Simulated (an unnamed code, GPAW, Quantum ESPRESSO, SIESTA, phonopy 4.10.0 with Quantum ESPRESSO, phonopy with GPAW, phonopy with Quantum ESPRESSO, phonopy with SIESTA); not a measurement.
# BN (P6_3/mmc): phonons from several programs

How far do programs and bases agree on the phonons of BN (P6_3/mmc)?

Main program and level: Quantum ESPRESSO 7.5; DFT LDA, plane waves, GBRV ultrasoft pseudopotentials (first level).

The database entry behind the starting cell differs from later determinations by our own check (about 0.3 % short, minor phase), so it need not match the best structure at ambient conditions.

## (1) The structure

Symmetry: P6_3/mmc, No. 194, hexagonal system. Conventional cell: a = 2.498 Å, b = 2.498 Å, c = 6.636 Å, α = 90.00°, β = 90.00°, γ = 120.00°. B has 3 N at 1.44 Å nearest. Nearest to N lie 3 B at 1.44 Å. Farther neighbours and most contacts between anions are not listed.

## (2) A probe with smearing

A cheap run with smearing and empty bands tells whether the crystal has a gap, which sets the smearing width and the k meshes later on.

This step: DFT LDA, scalar-relativistic, plane waves, PAW; PAW set soft_1 (unnamed code).

input.yaml

```yaml
crystal:
  lattice:
    - [2.49824, 0.0, 0.0]
    - [-1.24912, 2.1635393048, 0.0]
    - [0.0, 0.0, 6.6357]
  atoms:
    - { symbol: B, position: [0.3333333333, 0.6666666667, 0.25] }
    - { symbol: B, position: [0.6666666667, 0.3333333333, 0.75] }
    - { symbol: "N", position: [0.3333333333, 0.6666666667, 0.75] }
    - { symbol: "N", position: [0.6666666667, 0.3333333333, 0.25] }
kpoints:
  mp_grid: { grid: [9, 9, 4] }
hamiltonian:
  xc: lda
  pseudopotentials: { kind: paw, paw: { folder: soft_1 }, xc_functional: pbe }
scf:
  occupations: { method: gaussian, width: 0.1 }
output:
  forces: true
  stress: true
  eigenvalues: true
```

The run is started by

```bash
dft run input.yaml --threads 8 --pin off --max-ram 17408MiB --backend cpu --events-out ev --progress --plain --runs-dir out
```

Numbers of over 12 decimals in the logs are rounded to 6 here.

What it wrote:

```text
Engine: dft, aarch64-unknown-linux-gnu
Pseudopotentials: kind: paw
Pseudopotential: B, paw, valence charge 3, recommended cutoff 420 eV (normal), soft_1/B.paw
Pseudopotential: N, paw, valence charge 5, recommended cutoff 420 eV (normal), soft_1/N.paw
Functional definition: SPW92
  exchange = slater_x
  correlation = pw_c
Crystal: 4 atoms, lattice volume = 35.866 Å³
Basis set: ecut = 420 eV, 689 PW (Γ)
Bands: 12, of which v1, the nominal top of the filled ones, is band 8 counted from 1 (7 counted from 0)
Symmetry: 24 space group operations
Space group: P63/mmc (ITA 194), of the structure as read, at distance tolerance 3.3e-5 Å
k-points: 36 of 324
Non-local potential: B, projectors of the file, l = 0: 2, l = 1: 2, l = 2: 1
Non-local potential: N, projectors of the file, l = 0: 2, l = 1: 2, l = 2: 1
PAW form: soft (Blöchl's): semilocal exchange-correlation on the pseudo side does not see the compensation charge
[...]
E_smearing   = -0.000000  (= −TS)
  E_closure    = 0.000000  (closes the sum)
  Σ components = -1052.698071   (vs F -1052.698071, Δ=0.00e0)
--- Forces (eV/Å), atoms counted from 1 ---
  atom   1  B     -0.00000000    -0.00000000    -0.00000000
  atom   2  B      0.00000000     0.00000000     0.00000000
  atom   3  N      0.00000000    -0.00000000    -0.00000000
  atom   4  N      0.00000000     0.00000000     0.00000000
  max |Σ_I F_I| component: 2.78e-17 eV/Å
--- Stress (GPa, compression-positive) ---
       -4.401174      -0.000000       0.000000
       -0.000000      -4.401174      -0.000000
        0.000000      -0.000000      -0.545020
  P = ⅓ Tr σ = -3.1158 GPa (-31.158 kbar)
--- Band table (eV; the first three rows and the last of 36) ---
  k-point 0: bands = [... 4 lower, 3.1713, 3.1713, 3.2091, 3.2091, 9.4481, 14.5574, 16.0121, 16.0121]
  k-point 1: bands = [... 4 lower, 3.1769, 3.1769, 3.2032, 3.2032, 10.1682, 13.6876, 16.0304, 16.0304]
  k-point 2: bands = [... 4 lower, 3.1898, 3.1898, 3.1898, 3.1898, 11.8710, 11.8710, 16.0747, 16.0747]
  k-point 35: bands = [... 4 lower, -2.5586, -2.5586, 4.4980, 4.4980, 9.0165, 9.0165, 16.1330, 16.1330]
[key lines of the parts left out:]
SCF converged after 8 iterations
Free energy (F): -1052.698071 eV
Fermi energy:    6.610431 eV
```

Run time: 0.38 s. Hardware: 8 threads of Arm Neoverse V2, shared host; peak memory 0.27 GiB.

Worked out from the results:

```yaml
pressure: -3.116 GPa
gap_on_the_k_mesh: 4.226 eV
volume_per_atom: 8.967 Å³
```

A gap of 4.2 eV opens on this mesh, so the crystal is taken as an insulator; the start stands at -3.1 GPa.

## (3) The level's own cell, Quantum ESPRESSO LDA

A level has its own equilibrium cell, which is sought here; levels that aren't relaxed below take the first one's cell. Plane waves with GBRV ultrasoft potentials: the basis doesn't move with the atoms and converges with the cutoff.

This step: DFT LDA, plane waves, GBRV ultrasoft pseudopotentials (Quantum ESPRESSO 7.5).

relax.py

```python
import os
import numpy as np
from ase.io import read, write
from ase.calculators.espresso import Espresso, EspressoProfile
from ase.constraints import FixSymmetry
from ase.optimize import BFGS
from ase.filters import FrechetCellFilter

def calculator(label):
    return Espresso(profile=EspressoProfile(command='mpirun -n 8 pw.x -nk 8', pseudo_dir=os.path.abspath('pseudo')), directory=label,
                    pseudopotentials={'B': 'B.upf', 'N': 'N.upf'}, kpts=(10, 10, 4),
                    input_data=dict(ecutwfc=61.0, ecutrho=366.0, occupations='smearing', smearing='gaussian', degauss=0.002, conv_thr=1e-10,
                                    mixing_beta=0.7, electron_maxstep=200, tprnfor=True, tstress=True))

atoms = read('POSCAR')
atoms.set_constraint(FixSymmetry(atoms, symprec=1e-3))
atoms.calc = calculator('relax')
opt = BFGS(FrechetCellFilter(atoms), trajectory='relax.traj')
if not opt.run(fmax=0.002, steps=80):
    raise RuntimeError('relaxation not converged')
print('cell', atoms.cell.cellpar().round(4), 'volume per atom', round(atoms.get_volume() / len(atoms), 4))
```

POSCAR

```
B  N 
 1.0000000000000000
     2.4982400000000000    0.0000000000000000    0.0000000000000000
    -1.2491200000000000    2.1635393048000000    0.0000000000000000
     0.0000000000000000    0.0000000000000000    6.6356999999999999
 B   N  
   2   2
Direct
  0.3333333332999999  0.6666666666999999  0.2500000000000000
  0.6666666667000001  0.3333333333000000  0.7500000000000000
  0.3333333332999999  0.6666666666999999  0.7500000000000000
  0.6666666667000001  0.3333333333000000  0.2500000000000000
```

The run is started by

```bash
python relax.py
```

What it wrote:

```text
[clock times left out]
Step          Energy          fmax
BFGS:    0     -727.489641        0.166111
BFGS:    1     -727.490290        0.129872
BFGS:    2     -727.491288        0.036249
BFGS:    3     -727.491303        0.036080
BFGS:    4     -727.492214        0.005365
BFGS:    5     -727.492364        0.000782
cell [  2.4916   2.4916   6.4649  90.      90.     120.    ] volume per atom 8.6895
```

Relaxation path:

```tsv
step	energy less that of the first step (eV)	volume (Å³)
1	0.0000	35.87
2	-0.0006	35.82
3	-0.0016	35.64
4	-0.0017	35.63
5	-0.0026	34.63
6	-0.0027	34.76
```

```tsv
conventional cell, symmetrised	before	after	change
a (Å)	2.498	2.492	-0.3 %
b (Å)	2.498	2.492	-0.3 %
c (Å)	6.636	6.465	-2.6 %
volume (Å³/atom)	8.97	8.69	-3.1 %
```

Final coordinates:

```cif
data_structure
_symmetry_space_group_name_H-M 'P 1'
_symmetry_Int_Tables_number 1
_cell_length_a 2.4916
_cell_length_b 2.4916
_cell_length_c 6.4649
_cell_angle_alpha 90.000
_cell_angle_beta 90.000
_cell_angle_gamma 120.000
_cell_volume 34.76
loop_
_atom_site_label
_atom_site_type_symbol
_atom_site_fract_x
_atom_site_fract_y
_atom_site_fract_z
_atom_site_occupancy
B1 B 0.33333 0.66667 0.25000 1
B2 B 0.66667 0.33333 0.75000 1
N3 N 0.33333 0.66667 0.75000 1
N4 N 0.66667 0.33333 0.25000 1
```

Numbers from this step:

```
volume per atom : 8.689 Å³
```

The cutoff is raised for this step, since the stress converges more slowly than the forces and a low one would shrink the cell.

## (4) Displaced cells, Quantum ESPRESSO LDA (own cell)

Moving one atom of a 2×2×2 supercell by 0.03 Å and reading all forces gives a row of force constants; symmetry keeps the number of cells small.

forces.py

```python
import os
import numpy as np
from ase.io import read, write
from ase.calculators.espresso import Espresso, EspressoProfile
from glob import glob

def calculator(label):
    return Espresso(profile=EspressoProfile(command='mpirun -n 8 pw.x -nk 8', pseudo_dir=os.path.abspath('pseudo')), directory=label,
                    pseudopotentials={'B': 'B.upf', 'N': 'N.upf'}, kpts=(5, 5, 2),
                    input_data=dict(ecutwfc=45.0, ecutrho=270.0, occupations='smearing', smearing='gaussian', degauss=0.002, conv_thr=1e-10,
                                    mixing_beta=0.7, electron_maxstep=200, tprnfor=True, tstress=False))

forces = []
for name in sorted(glob('POSCAR-*')):
    atoms = read(name, format='vasp')
    atoms.calc = calculator(name.replace('POSCAR', 'disp'))
    forces.append(atoms.get_forces())
    print(name, 'energy', round(atoms.get_potential_energy(), 6), 'eV  largest force', round(float(abs(forces[-1]).max()), 5), 'eV/A', flush=True)
np.save('forces.npy', np.array(forces))
```

POSCAR

```
B  N 
 1.0000000000000000
     2.4916199904290437    0.0000000000000000    0.0000000000000000
    -1.2458099952145218    2.1578062082886915    0.0000000000000000
     0.0000000000000000    0.0000000000000000    6.4648518000000017
 B   N  
   2   2
Direct
  0.3333333333333333  0.6666666666666666  0.2500000000000000
  0.6666666666666666  0.3333333333333333  0.7500000000000000
  0.3333333333333333  0.6666666666666666  0.7500000000000000
  0.6666666666666666  0.3333333333333333  0.2500000000000000
```

displace.py

```python
import phonopy
from phonopy.interface.calculator import read_crystal_structure, write_supercells_with_displacements

cell, info = read_crystal_structure('POSCAR', interface_mode='vasp')
ph = phonopy.Phonopy(cell, supercell_matrix=[2, 2, 2], primitive_matrix='P')
ph.generate_displacements(distance=0.03)
write_supercells_with_displacements('vasp', ph.supercell, ph.supercells_with_displacements)
ph.save('phonopy_disp.yaml')
print(len(ph.supercells_with_displacements), 'displaced supercells of', len(ph.supercell), 'atoms')
```

The run is started by

```bash
python displace.py
python forces.py
```

What it wrote:

```text
POSCAR-001 energy -5819.770369 eV  largest force 0.5594 eV/A
POSCAR-002 energy -5819.772351 eV  largest force 0.59141 eV/A
```

The largest force components lie between 0.56 and 0.59 eV/Å. The forces are taken at 45 Ry, well under the cutoff of the relaxation, so they carry a larger basis error.

## (5) From forces to phonons, Quantum ESPRESSO LDA (own cell)

Forces over shifts give the constants, symmetry fills in the rest, and the drift of the forces is removed so that the acoustic modes vanish at Γ. Only wavevectors that fit the supercell are exact.

phonons.py

```python
import numpy as np
import phonopy

ph = phonopy.load('phonopy_disp.yaml', produce_fc=False, is_nac=False)
f = np.load('forces.npy')
ph.forces = f - f.mean(axis=1, keepdims=True)
ph.produce_force_constants()
ph.symmetrize_force_constants()
ph.run_mesh([2, 2, 2], is_gamma_center=True)
for q, w, x in zip(ph.mesh.qpoints, ph.mesh.weights, ph.mesh.frequencies):
    print('q', np.round(q, 4), 'weight', w, 'THz', np.round(x, 3))
ph.run_mesh([15, 15, 15], is_gamma_center=True)
ph.run_thermal_properties(temperatures=[100, 300], cutoff_frequency=0.05)
for t, F, S, C in zip(*ph.thermal_properties.thermal_properties):
    print(f'T {t:.0f} K  F {F:.3f} kJ/mol  S {S:.3f} J/K/mol  Cv {C:.3f} J/K/mol')
```

The run is started by

```bash
python phonons.py
```

What it wrote:

```text
q [0. 0. 0.] weight 1 THz [-0.    -0.    -0.     1.553  1.553  3.499 22.436 24.27  41.521 41.521
 41.523 41.523]
q [-0.5  0.   0. ] weight 3 THz [ 9.522  9.554 16.386 16.476 18.026 18.634 34.853 34.922 38.541 38.57
 39.243 39.561]
q [ 0.   0.  -0.5] weight 1 THz [ 1.1    1.1    1.1    1.1    2.473  2.473 24.389 24.389 41.522 41.522
 41.522 41.522]
q [-0.5  0.  -0.5] weight 3 THz [ 9.579  9.579 16.431 16.431 18.342 18.342 34.89  34.89  38.556 38.556
 39.412 39.412]
T 100 K  F 59.853 kJ/mol  S 3.739 J/K/mol  Cv 8.375 J/K/mol
T 300 K  F 56.900 kJ/mol  S 27.222 J/K/mol  Cv 39.423 J/K/mol
```

Worked out from the results:

```yaml
share_of_modes_beyond_3i_cm_minus1_on_the_dense_interpolated_mesh: 0
lowest_frequency_on_the_path: 0 cm⁻¹
highest_optical_zone_centre_mode_no_lo_to_term: 1385 cm⁻¹
lowest_optical_zone_centre_mode: 51.79 cm⁻¹
lowest_mode_on_the_q_mesh_acoustic_ones_at_the_zone_centre_apart: 36.7 cm⁻¹
```

No LO-TO term; unit eigenvectors of the mass-weighted matrix. The modes at Γ (shares of kinetic energy by element, %):

```tsv
mode	frequency (cm⁻¹)	B %	N %
1	0.0	44	56
2	0.0	44	56
3	0.0	44	56
4	51.8	44	56
5	51.8	44	56
6	116.7	44	56
7	748.4	56	44
8	809.5	56	44
9	1385.0	56	44
10	1385.0	56	44
11	1385.1	56	44
12	1385.1	56	44
```

Displacements in mode 4 (51.8 cm⁻¹), the largest set to 1:
```
B1   1.00  0.73  0.00
B2  -1.00 -0.73  0.00
N3  -1.00 -0.73  0.00
N4   1.00  0.73  0.00
```

Displacements in mode 11 (1385.1 cm⁻¹), the largest set to 1:
```
B1   0.00  1.00  0.00
B2   0.00  1.00  0.00
N3   0.00 -0.77  0.00
N4   0.00 -0.77  0.00
```

Frequencies (cm⁻¹) at each irreducible wavevector; negative means imaginary. Frequencies by wavevector:

```tsv
q (fractions)	star	mode 1	mode 2	mode 3	mode 4	mode 10	mode 11	mode 12
0 0 0	1	0	0	0	51.79	1385	1385	1385
-0.5 0 0	3	317.6	318.7	546.6	549.6	1287	1309	1320
0 0 -0.5	1	36.7	36.7	36.7	36.7	1385	1385	1385
-0.5 0 -0.5	3	319.5	319.5	548.1	548.1	1286	1315	1315
```

Phonopy, no LO-TO term. Phonon branches along the path, in cm⁻¹:

```tsv
point	branch 1	branch 2	branch 3	branch 4	branch 9	branch 10	branch 11	branch 12
Γ	0	0	0	52	1385	1385	1385	1385
halfway	210	223	371	377	1340	1341	1390	1394
M	318	319	547	550	1286	1286	1309	1320
halfway	322	323	595	610	1242	1244	1339	1347
K	330	330	591	591	1190	1190	1359	1366
halfway	236	244	479	484	1341	1341	1376	1378
Γ	0	0	0	52	1385	1385	1385	1385
halfway	20	20	45	48	1385	1385	1385	1385
A	37	37	37	37	1385	1385	1385	1385
halfway	211	211	374	374	1340	1340	1392	1392
L	320	320	548	548	1286	1286	1315	1315
halfway	322	322	601	601	1243	1243	1343	1343
H	327	327	588	588	1190	1190	1362	1362
halfway	234	234	482	482	1341	1341	1377	1377
A	37	37	37	37	1385	1385	1385	1385
jump to L	320	320	548	548	1286	1286	1315	1315
halfway	318	319	547	549	1286	1286	1311	1318
M	318	319	547	550	1286	1286	1309	1320
jump to H	327	327	588	588	1190	1190	1362	1362
halfway	328	328	589	589	1190	1190	1360	1365
K	330	330	591	591	1190	1190	1359	1366
```

The phonon density of states has structure finer than the step of the table below, so its rows give means over 50 cm⁻¹, whole bins alone (the curve runs from -10 to 1446 cm⁻¹). Peaks (cm⁻¹: height): B 273.9: 0.00399, 612.9: 0.0198, 1345.6: 0.0276; N 319.7: 0.0226, 402.2: 0.00391, 539.6: 0.00509, 658.7: 0.00561, 1080.0: 0.00746, 1354.8: 0.0156.

Phonopy on the run's constants, 21x21x9 mesh, Gaussian sigma 10.4 cm-1. The phonon density of states by wavenumber; means over each step; values in 1/cm⁻¹/cell:

```tsv
wavenumber (cm⁻¹)	B	N
50	2.5e-4	3.3e-4
100	8.8e-4	0.00119
150	0.00201	0.00288
200	0.00239	0.00408
250	0.00289	0.00674
300	0.00316	0.0165
350	0.00137	0.00523
400	0.00178	0.00228
450	0.00157	0.00198
500	0.00212	0.00267
550	0.00348	0.00406
600	0.0148	0.00415
650	0.0111	0.00497
700	0.00638	0.00425
750	0.00475	0.00417
800	0.00296	0.00329
850	0.00119	0.00189
900	9.4e-4	0.00170
950	9.7e-4	0.00192
1000	0.00114	0.00259
1050	0.00134	0.00430
1100	0.00101	0.00639
1150	3.2e-4	0.00350
1200	0.00207	3.1e-4
1250	0.00496	0.00169
1300	0.0107	0.00686
1350	0.0235	0.0135
1400	0.00995	0.00655
```

The lowest mode on the 2×2×2 mesh, acoustic ones at Γ apart, lies at 37 cm⁻¹.

## (6) Relaxing the cell, SIESTA LDA TZP

A level has its own equilibrium cell, which is sought here; levels that aren't relaxed below take the first one's cell. Strictly confined atomic orbitals (TZP) keep the basis small; forces then carry an error of the basis and a ripple from the real-space grid.

This step: DFT LDA, numerical atomic orbitals (TZP), PseudoDojo norm-conserving pseudopotentials converted to PSML (SIESTA 5.4.2).

relax.py

```python
import os
import numpy as np
from ase.io import read, write
from ase.units import Rydberg
from ase.calculators.siesta import Siesta
from ase.calculators.siesta.parameters import Species
from ase.constraints import FixSymmetry
from ase.optimize import BFGS
from ase.filters import FrechetCellFilter

def calculator(label):
    return Siesta(label='siesta', directory=label, command='mpirun -n 8 siesta < PREFIX.fdf > PREFIX.out', xc='PW92', basis_set='TZP',
                  energy_shift=0.005 * Rydberg, mesh_cutoff=800 * Rydberg, spin='non-polarized', pseudo_path=os.path.abspath('pseudo'), symlink_pseudos=True,
                  species=[Species(symbol=e, basis_set='TZP', pseudopotential=e + '.psml') for e in ['B', 'N']],
                  fdf_arguments={'kgrid.MonkhorstPack': ['10 0 0 0.0', '0 10 0 0.0', '0 0 4 0.0'], 'SCF.DM.Tolerance': 1e-6, 'MaxSCFIterations': 200, 'SCF.MustConverge': True,
                                 'ElectronicTemperature': '0.01 eV', 'SCF.Mixer.Weight': 0.2, 'SCF.Mixer.History': 8, 'Diag.ParallelOverK': True,
                                 'Grid.CellSampling': ['0.5 0.5 0.0', '0.5 0.0 0.5', '0.0 0.5 0.5']})

atoms = read('POSCAR')
atoms.set_constraint(FixSymmetry(atoms, symprec=1e-3))
atoms.calc = calculator('relax')
opt = BFGS(FrechetCellFilter(atoms), trajectory='relax.traj')
if not opt.run(fmax=0.002, steps=80):
    raise RuntimeError('relaxation not converged')
print('cell', atoms.cell.cellpar().round(4), 'volume per atom', round(atoms.get_volume() / len(atoms), 4))
```

POSCAR is that of step 4.

The run is started by

```bash
python relax.py
```

What it wrote:

```text
[clock times left out]
Step          Energy          fmax
BFGS:    0     -729.856917        0.235899
BFGS:    1     -729.858336        0.182136
BFGS:    2     -729.860498        0.030215
BFGS:    3     -729.860512        0.030281
BFGS:    4     -729.860668        0.030495
BFGS:    5     -729.860887        0.051296
BFGS:    6     -729.861335        0.069951
BFGS:    7     -729.861689        0.052849
BFGS:    8     -729.861867        0.014714
BFGS:    9     -729.861889        0.000998
cell [  2.5011   2.5011   6.324   90.      90.     120.    ] volume per atom 8.5647
```

Step by step:

```tsv
step	energy less that of the first step (eV)	volume (Å³)
1	0.0000	34.76
2	-0.0014	34.81
3	-0.0036	35.00
4	-0.0036	35.00
5	-0.0038	34.96
6	-0.0040	34.88
7	-0.0044	34.63
8	-0.0048	34.40
9	-0.0050	34.23
10	-0.0050	34.26
```

```tsv
conventional cell, symmetrised	before	after	change
a (Å)	2.492	2.501	+0.4 %
b (Å)	2.492	2.501	+0.4 %
c (Å)	6.465	6.324	-2.2 %
volume (Å³/atom)	8.69	8.56	-1.4 %
```

The relaxed structure:

```
CELL_PARAMETERS angstrom
2.50106 0.00000 0.00000
-1.25053 2.16599 0.00000
0.00000 0.00000 6.32403
ATOMIC_POSITIONS crystal
B 0.33333 0.66667 0.25000
B 0.66667 0.33333 0.75000
N 0.33333 0.66667 0.75000
N 0.66667 0.33333 0.25000
```

Numbers from this step:

| Property | Result |
| --- | --- |
| volume per atom | 8.565 Å³ |

Its volume is 1.4 % below that of the first level.

## (7) Displaced cells, SIESTA LDA TZP (own cell)

forces.py

```python
import os
import numpy as np
from ase.io import read, write
from ase.units import Rydberg
from ase.calculators.siesta import Siesta
from ase.calculators.siesta.parameters import Species
from glob import glob

def calculator(label):
    return Siesta(label='siesta', directory=label, command='mpirun -n 8 siesta < PREFIX.fdf > PREFIX.out', xc='PW92', basis_set='TZP',
                  energy_shift=0.005 * Rydberg, mesh_cutoff=800 * Rydberg, spin='non-polarized', pseudo_path=os.path.abspath('pseudo'), symlink_pseudos=True,
                  species=[Species(symbol=e, basis_set='TZP', pseudopotential=e + '.psml') for e in ['B', 'N']],
                  fdf_arguments={'kgrid.MonkhorstPack': ['5 0 0 0.0', '0 5 0 0.0', '0 0 2 0.0'], 'SCF.DM.Tolerance': 1e-6, 'MaxSCFIterations': 200, 'SCF.MustConverge': True,
                                 'ElectronicTemperature': '0.01 eV', 'SCF.Mixer.Weight': 0.2, 'SCF.Mixer.History': 8, 'Diag.ParallelOverK': True,
                                 'Grid.CellSampling': ['0.5 0.5 0.0', '0.5 0.0 0.5', '0.0 0.5 0.5']})

forces = []
for name in sorted(glob('POSCAR-*')):
    atoms = read(name, format='vasp')
    atoms.calc = calculator(name.replace('POSCAR', 'disp'))
    forces.append(atoms.get_forces())
    print(name, 'energy', round(atoms.get_potential_energy(), 6), 'eV  largest force', round(float(abs(forces[-1]).max()), 5), 'eV/A', flush=True)
np.save('forces.npy', np.array(forces))
```

POSCAR

```
B  N 
 1.0000000000000000
     2.5010643960157721    0.0000000000000000    0.0000000000000000
    -1.2505321980078861    2.1659853034504430    0.0000000000000000
     0.0000000000000000    0.0000000000000000    6.3240257000000017
 B   N  
   2   2
Direct
  0.3333333333333334  0.6666666666666666  0.2500000000000000
  0.6666666666666667  0.3333333333333333  0.7500000000000000
  0.3333333333333334  0.6666666666666666  0.7500000000000000
  0.6666666666666667  0.3333333333333333  0.2500000000000000
```

displace.py is that of step 4.

The run is started by

```bash
python displace.py
python forces.py
```

What it wrote:

```text
POSCAR-001 energy -5838.886584 eV  largest force 0.58447 eV/A
POSCAR-002 energy -5838.888465 eV  largest force 0.61899 eV/A
```

Numbers from this step:

```yaml
net_force_left_over_by_displaced_cell: 2.00e-4, 1.60e-4 eV/Å
```

The largest force components lie between 0.58 and 0.62 eV/Å.

[end of part 1 of 2]

[Host names and launcher messages were left out of these logs when they were recorded.]

[Logs are printed without paths, hosts, clocks, repeated set-up lines and the standing remarks that a program may print on its own settings, such as how far it seeks lower states.]

[Hosts, paths, dates, database ids (printed as entryN), source tags and the programs' standing remarks are cut or masked in the printed files.]
